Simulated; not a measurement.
# NiH2O2 (model structure): what the settings do to the optical spectrum, part 2 of 2

Settings are changed, step by step, from a base run on NiH2O2 (model structure). The structure is a model built here, which may or may not match a known phase.

DFT, PBE, plane-wave PAW, default files, scalar-relativistic, independent-particle optical response without local fields.

So far. Step 4 (Sum at the mesh points, 13×13×1): The static polarisability stays at 1.34 Å and the least direct gap stays at 1.10 eV, in 56 % of the base run's time. Step 5 (Spin-orbit coupling): The static polarisability stays at 1.34 Å, the least direct gap goes from 1.10 to 1.06 eV, the onset stays at 1.69 eV and the strongest peak stays at 12.6 eV, at 4.6 times the base run's time.

## 6. One more variant

In this try the input is made faulty on purpose, to show what that does.

This step: DFT, PBE, plane-wave PAW, default files, scalar-relativistic, independent-particle optical response without local fields.

Input file input.yaml:

```yaml
crystal:
  lattice:
    - [3.1582978402, -0.0059918063, 0.0]
    - [1.5844349408, 2.732114029, 0.0]
    - [0.0, 0.0, 18.93]
  atoms:
    - { symbol: Ni, position: [0.2963389558, 0.3618152562, 0.5], spin: 1.0 }
    - { symbol: O, position: [-0.0369868534, 0.0284843333, 0.5526135034] }
    - { symbol: O, position: [0.6296698787, 0.6951410654, 0.4473864966] }
    - { symbol: H, position: [0.9629979369, 0.0284786, 0.6037551761] }
    - { symbol: H, position: [0.629675612, 0.6951562751, 0.3962448239] }
magnetization:
  spin_polarized: true
kpoints:
  mp_grid: { grid: [10, 10, 1] }
scf:
  occupations: { method: gaussian, width: 0.02 }
  max_iter: 60
hamiltonian:
  xc: pbe
  pseudopotentials: { kind: paw }
output:
  optics:
    e_range: [0, 20]
    de: 0.05
    sigma: 2.0
    nscf_kmesh: { grid: [15, 15, 1] }
    bands: { spectra_wanted_up_to: 20 }
```

Started as:

```console
dft run input.yaml --threads 4 --pin off --max-ram 8192MiB --backend cpu --events-out ev --progress --plain --runs-dir out
```

Numbers of over 12 decimals in the logs are rounded to 6 here.

Output:

```text
Warning: the atoms were moved onto the symmetric positions of the space group found under crystal.symmetry.tolerance 1.0e-5 (fractional; no operation is sought that the atoms, as they stand in a round, miss by more than twice it, and no atom is moved by as much as it), and the run uses the moved positions. Before a round's move an operation carried an atom to 1.52e-5 Å from where it should land, the largest such dist [...]
Warning: 8 symmetry operations that the atoms keep within the bar at which the run's group was sought (crystal.symmetry.tolerance 1.0e-5, or twice it) were not taken beside the 4 unitary ones that the detection took (of a slab, those that keep its plane). If the more symmetric cell is meant, write the vectors of crystal.lattice to more decimals, or, with the positions in fractional coordinates, give it by lengths and [...]
[...]
Crystal: 5 atoms, lattice volume = 163.523 Å³
Basis set: ecut = 420 eV, 3147 PW (Γ)
Bands: 22, of which v1, the nominal top of the filled ones, is band 16 counted from 1 (15 counted from 0)
Symmetry: 4 space group operations
[...]
k-points: 31 of 100
[...]
Starting moments: Σ|m| = 1 μB on 1 of 5 sites
[...]
SCF iter   1: F=—  HF=-7007.741115 eV  |F-HF|=—  |Δ(HF+E_count)|=         —  Δρ=5.78e-2 (↑5.76e-2 ↓5.78e-2)  dr2=1.04e1  dr2_m=2.51e0  M=2.000 μB ∫|m|=2.019 μB  β_m=0.30  ethr=3.10e-3  ⟨swp⟩=7.5  Hψ=7590  notcnv=0
[...]
SCF iter  15: F=-7005.448719 eV  HF=-7005.448719 eV  |F-HF|=4.55e-12  |Δ(HF+E_count)|=  1.09e-11  Δρ=4.11e-9 (↑4.11e-9 ↓3.48e-9)  dr2=4.60e-14  dr2_m=4.21e-15  M=2.000 μB ∫|m|=2.046 μB  ethr=1.00e-12  ⟨swp⟩=8.8  Hψ=6304  notcnv=0
SCF 1 converged in 15 iterations: F = -7005.448719 eV  dr2 = 4.60e-14
[...]
NSCF: frozen V_eff on 64 k-points
output.optics: what the bands over the 101 summed would add to eps1, eps2 and the energy-loss function is held between a lower and an upper bound (5 Lanczos steps). eps1, eps2 and their loss function (loss_summed_bands) are given on every row as the summed bands alone make them. Along an axis, on a row where the two bounds hold the loss function to about 1 % of the greater of itself and 0.5 % of |1/eps|, its cell (loss_completed) is given, with the completed eps1 and eps2 that it is formed of (a cell that is left empty reads nan in the table and null in the record). The two bounds hold it so along every axis on all 401 rows up to 20.000 eV. [rest of the remark cut]
SCF converged after 15 iterations
Magnetization: 2.0000 μB (17.0000 up, 15.0000 down)
Absolute magnetization: 2.0443 μB (∫|ρ↑−ρ↓|, with the PAW one-centre terms)
[...]
Per-site moments (μB) at R_I (Å): [(1.597213, 0.857051), (0.071586, 0.399346), (0.071586, 0.399346), (0.00140002, 0.399346), (0.00140002, 0.399346)]
Free energy (F): -7005.448719 eV
[...]
Internal energy: -7005.448719 eV  (E = F + TS)
E sigma→0 (E₀):  -7005.448719 eV
Fermi energy:    0.351533 eV
[...]
--- Band table (eV; the first three rows and the last of 62) ---
  k-point 0 ↑: bands = [... 12 lower, -2.0472, -2.0471, -1.7415, -0.1968, -0.1968, 0.8997, 1.3791, 2.4125, ... 2 higher]
  k-point 1 ↑: bands = [... 12 lower, -1.9606, -1.8483, -1.6886, -0.4392, -0.2595, 1.1726, 1.5913, 2.6277, ... 2 higher]
  k-point 2 ↑: bands = [... 12 lower, -1.9645, -1.5978, -1.5941, -0.9207, -0.3840, 1.8611, 2.1549, 3.2539, ... 2 higher]
  k-point 30 ↓: bands = [... 12 lower, -1.0924, -0.6373, -0.6048, 1.2755, 1.8602, 5.1367, 5.5404, 6.2930, ... 2 higher]
```

It took 23 s on 4 threads of AMD EPYC 9R45, shared host; peak memory 2.3 GiB; 85 s of CPU time.

The run finished. A setting was moved off its sound value on purpose, so it serves as a test and not as the result.

The fault put into the input: lines several electronvolts wide (output.optics.sigma = 2.0).

The cure is to go back to the base run's input.

The static polarisability goes from 1.34 to 1.44 Å, the least direct gap stays at 1.10 eV and the strongest peak, at 12.6 eV before, now lies at 14.5 eV, at about the same cost. The lines are 2 eV wide here and 0.1 eV there, which moves peaks by itself.

The absorbance of the free sheet has structure finer than the step of the table below, so its rows give means over 1 eV, whole bins alone (the curve runs from 0 to 20 eV). Peaks (eV: height): sound run 2.3: 1.89, 5.0: 7.63, 5.4: 7.83, 12.6: 9.06, 16.4: 8.21; this run 14.5: 7.05.

The runs together. The absorbance of the free sheet by photon energy; means over each step:

```csv
photon energy (eV),sound run (%),this run (%)
1,0.0158,0.147
2,1.11,0.540
3,0.512,1.19
4,1.65,2.11
5,5.50,3.00
6,3.35,3.27
7,1.46,2.95
8,1.94,2.77
9,3.36,3.14
10,3.92,3.87
11,4.29,4.80
12,5.80,5.83
13,8.32,6.65
14,6.97,7.01
15,6.23,7.02
16,7.90,6.81
17,6.51,6.30
18,4.84,5.62
19,4.38,5.10
```

## 7. Functional LDA

Another local or semilocal functional on the same cell shows how much of the result is the choice of functional.

This step: DFT, LDA, plane-wave PAW, default files, scalar-relativistic, independent-particle optical response without local fields.

input.yaml: that of step 6 with these lines changed.

```diff
@@ -17,5 +17,4 @@
   occupations: { method: gaussian, width: 0.02 }
-  max_iter: 60
 hamiltonian:
-  xc: pbe
+  xc: lda
   pseudopotentials: { kind: paw }
@@ -25,3 +24,3 @@
     de: 0.05
-    sigma: 2.0
+    sigma: 0.1
     nscf_kmesh: { grid: [15, 15, 1] }
```

Output:

```text
[...]
Crystal: 5 atoms, lattice volume = 163.523 Å³
Basis set: ecut = 420 eV, 3147 PW (Γ)
Bands: 22, of which v1, the nominal top of the filled ones, is band 16 counted from 1 (15 counted from 0)
[...]
k-points: 31 of 100
[...]
SCF 1 converged in 18 iterations: F = -6913.647888 eV  dr2 = 7.46e-12
[...]
SCF converged after 18 iterations
Magnetization: 2.0000 μB (17.0000 up, 15.0000 down)
[...]
Free energy (F): -6913.647888 eV
[...]
Fermi energy:    0.123414 eV
[...]
(head of the table of spectra)
# eps_inf(xx yy zz) = 2.166051 2.166060 1.805606
# eps_inf_bands = all
# eps_inf_summed_bands(xx yy zz) = 2.133733 2.133741 1.776504
# eps_inf_completed(xx yy zz) = 2.166051 2.166060 1.805606
# k_sum = mesh_cells
# eps2_relative_error = 0.0007
# eps_inf_relative_error = 0.0041
# f_sum_n_eff(xx yy zz) = 12.599514 12.599584 13.633490 of n_electrons = 32.000000
# f_sum_n_eff_momentum_only(xx yy zz) = 10.736937 10.736726 11.652738
# n_bands = 76
# n_bands_set_by = photon_energy
# valid_up_to_ev = 26.282773
# evaluated_top_ev = 135.650000
# all_electron_strengths = true
# band_completion = completed
# lanczos_steps = 7
# wanted_up_to_ev = 20.000000
# change_inside_cells = 0.0003 (estimated)
```

Elapsed: 23 s, on 4 threads; peak memory 2 GiB; 81 s of CPU time.

Numbers from this step:

- magnetization: 2.000 μB
- site moments: 1.555, 0.08000, 0.08000, 0.001399, 0.001399 μB
- static polarisability along x: 1.757 Å
- onset (0.5 % absorbance, or the direct gap if higher): 1.172 eV
- strongest absorbance peak: 12.59 eV
- peak absorbance: 8.860 %
- least direct gap on the mesh: 0.9730 eV
- bands summed: 76
- spectra valid up to: 26.28 eV
- electrons in the f-sum: 12.60

The absorbance of the free sheet has structure finer than the step of the table below, so its rows give means over 0.5 eV, whole bins alone (the curve runs from 0 to 20 eV). Peaks (eV: height): base run 2.30: 1.89, 5.05: 7.63, 5.40: 7.83, 12.60: 9.06, 16.40: 8.21; functional LDA 1.70: 2.64, 4.70: 7.82, 5.10: 8.12, 12.60: 8.86, 13.85: 7.50, 16.35: 8.38, 19.60: 5.74.

The runs together. Absorbance of the free sheet against photon energy; means over each step:

```csv
photon energy (eV),base run (%),functional LDA (%)
0.5,0,0
1.0,0.00575,0.175
1.5,0.205,1.62
2.0,1.25,1.27
2.5,1.09,0.346
3.0,0.431,0.464
3.5,0.801,0.963
4.0,1.61,2.67
4.5,2.72,4.97
5.0,5.96,6.99
5.5,6.51,4.78
6.0,3.01,1.61
6.5,1.48,1.31
7.0,1.39,1.52
7.5,1.58,1.84
8.0,1.96,2.28
8.5,2.49,2.79
9.0,3.42,3.81
9.5,3.82,3.76
10.0,3.98,3.97
10.5,3.99,4.19
11.0,4.29,4.30
11.5,4.69,4.94
12.0,5.42,6.15
12.5,8.16,8.55
13.0,8.38,8.23
13.5,7.33,7.17
14.0,7.19,6.89
14.5,6.07,6.52
15.0,6.32,6.71
15.5,7.19,7.54
16.0,7.91,7.52
16.5,7.92,7.99
17.0,6.42,5.48
17.5,5.36,4.90
18.0,4.89,4.50
18.5,4.10,3.91
19.0,4.39,4.79
19.5,4.92,5.30
```

The static polarisability goes from 1.34 to 1.76 Å, the least direct gap goes from 1.10 to 0.973 eV, the onset goes from 1.69 to 1.17 eV and the strongest peak stays at 12.6 eV, at about the same cost.

## 8. Cutoff, 300 eV

The plane-wave cutoff bounds the basis of the wave functions.

This step: DFT, PBE, plane-wave PAW, default files, scalar-relativistic, independent-particle optical response without local fields.

input.yaml: that of step 7 with these lines changed.

```diff
@@ -18,4 +18,6 @@
 hamiltonian:
-  xc: lda
+  xc: pbe
   pseudopotentials: { kind: paw }
+basis:
+  ecutwfc: 300
 output:
```

Output:

```text
[...]
Warning: basis.ecutwfc = 300 eV is below the records' recommended 420 eV, and the density's cutoff is lower with it unless basis.ecutrho_ratio is high enough to keep the records' density cutoff: compare with a run at a higher cutoff
[...]
Crystal: 5 atoms, lattice volume = 163.523 Å³
Basis set: ecut = 300 eV, 1943 PW (Γ)
Bands: 22, of which v1, the nominal top of the filled ones, is band 16 counted from 1 (15 counted from 0)
[...]
k-points: 31 of 100
[...]
SCF 1 converged in 14 iterations: F = -7004.175867 eV  dr2 = 9.55e-13
[...]
SCF converged after 14 iterations
Magnetization: 2.0000 μB (17.0000 up, 15.0000 down)
[...]
Free energy (F): -7004.175867 eV
[...]
Fermi energy:    0.300567 eV
[...]
(head of the table of spectra)
# eps_inf(xx yy zz) = 1.890343 1.890369 1.737220
# eps_inf_bands = all
# eps_inf_summed_bands(xx yy zz) = 1.858120 1.858146 1.708359
# eps_inf_completed(xx yy zz) = 1.890343 1.890369 1.737220
# k_sum = mesh_cells
# eps2_relative_error = 0.0008
# eps_inf_relative_error = 0.0041
# f_sum_n_eff(xx yy zz) = 12.440336 12.440474 13.513303 of n_electrons = 32.000000
# f_sum_n_eff_momentum_only(xx yy zz) = 10.594769 10.593967 11.611744
# n_bands = 76
# n_bands_set_by = photon_energy
# valid_up_to_ev = 26.233395
# evaluated_top_ev = 136.650000
# all_electron_strengths = true
# band_completion = completed
# lanczos_steps = 6
# wanted_up_to_ev = 20.000000
# change_inside_cells = 0.0003 (estimated)
```

Run time: 17 s. Hardware: 4 threads; peak memory 1.7 GiB.

Numbers from this step:

* absolute magnetization: 2.094 μB
* site moments: 1.598, 0.07082, 0.07082, 0.001368, 0.001368 μB
* static polarisability along x: 1.341 Å
* onset (0.5 % absorbance, or the direct gap if higher): 1.681 eV
* peak absorbance: 8.787 %
* least direct gap on the mesh: 1.151 eV
* spectra valid up to: 26.23 eV
* program's estimate of the k-sum error in Im epsilon: 0.08 %
* electrons in the f-sum: 12.44

The absorbance of the free sheet has structure finer than the step of the table below, so its rows give means over 0.5 eV, whole bins alone (the curve runs from 0 to 20 eV). Peaks (eV: height): base run 2.30: 1.89, 5.05: 7.63, 5.40: 7.83, 12.60: 9.06, 16.40: 8.21; cutoff, 300 eV 2.25: 1.88, 4.95: 7.58, 5.35: 7.80, 12.60: 8.79, 16.35: 8.26.

The runs together. The absorbance of the free sheet by photon energy; means over each step:

```csv
photon energy (eV),base run (%),"cutoff, 300 eV (%)"
0.5,0,0
1.0,0.00575,0.00294
1.5,0.205,0.187
2.0,1.25,1.31
2.5,1.09,1.03
3.0,0.431,0.410
3.5,0.801,0.820
4.0,1.61,1.78
4.5,2.72,3.08
5.0,5.96,6.30
5.5,6.51,6.16
6.0,3.01,2.37
6.5,1.48,1.44
7.0,1.39,1.33
7.5,1.58,1.52
8.0,1.96,1.91
8.5,2.49,2.57
9.0,3.42,3.32
9.5,3.82,3.69
10.0,3.98,3.88
10.5,3.99,3.92
11.0,4.29,4.29
11.5,4.69,4.70
12.0,5.42,5.20
12.5,8.16,8.00
13.0,8.38,8.31
13.5,7.33,7.36
14.0,7.19,7.21
14.5,6.07,5.98
15.0,6.32,6.10
15.5,7.19,7.16
16.0,7.91,7.94
16.5,7.92,7.80
17.0,6.42,6.46
17.5,5.36,5.43
18.0,4.89,5.09
18.5,4.10,4.09
19.0,4.39,4.26
19.5,4.92,4.95
```

The static polarisability stays at 1.34 Å, the least direct gap goes from 1.10 to 1.15 eV, the onset goes from 1.69 to 1.68 eV and the strongest peak stays at 12.6 eV, at about the same cost.

## 9. The ladder

Missteps, static runs and runs along another axis are left out of this table.

Times are for 4 threads of AMD EPYC 9R45, shared host. The runs compared:

```csv
no.,run,static polarisability along x (Å),least direct gap on the mesh (eV),time,memory (GiB)
1,spectrum,1.343,1.096,21 s,2.0
2,"sum at the mesh points, 13×13×1 (k not converged)",1.343,1.096,12 s,1.3
3,spin-orbit coupling,1.344,1.056,97 s,3.3
4,functional LDA,1.757,0.9730,23 s,2.0
5,"cutoff, 300 eV",1.341,1.151,17 s,1.7
```

## 10. Summary of results

- static polarisability along x: 1.34 Å
- onset (0.5 % absorbance, or the direct gap if higher): 1.69 eV
- strongest absorbance peak: 12.6 eV
- peak absorbance: 9.07 %

The static polarisability, missteps apart, moves most in “functional LDA” (+31 %). It changes by under 1 % in “cutoff, 300 eV”, “spin-orbit coupling” and “sum at the mesh points, 13×13×1”. The absorbance passes 0.5 % only at 1.69 eV, 0.59 eV above the least direct gap: the lowest transitions are weak or forbidden for this polarisation, or few states take part. Across the runs of step 9 the static polarisability along x runs from 1.34 Å (cutoff, 300 eV) to 1.76 Å (functional LDA), while the wall time spans a factor of 8.2. Excitons and phonon-assisted transitions are missing, and so are local fields; PBE gaps are as a rule too small, which pulls the onset down and the polarisability up. In the base run ε includes the program's bounded estimate of what the bands above those summed add. The magnetic state comes from one start and need not be the lowest. In the base run the cell is 18.9 Å high, and the in-plane polarisability is (ε − 1) times that height over 4π; a run in another cell uses its own height.

[Logs are printed without paths, hosts, clocks, repeated set-up lines and the standing remarks that a program may print on its own settings, such as how far it seeks lower states.]

[Hosts, paths, dates, database ids (printed as entryN), source tags and the programs' standing remarks are cut or masked in the printed files.]
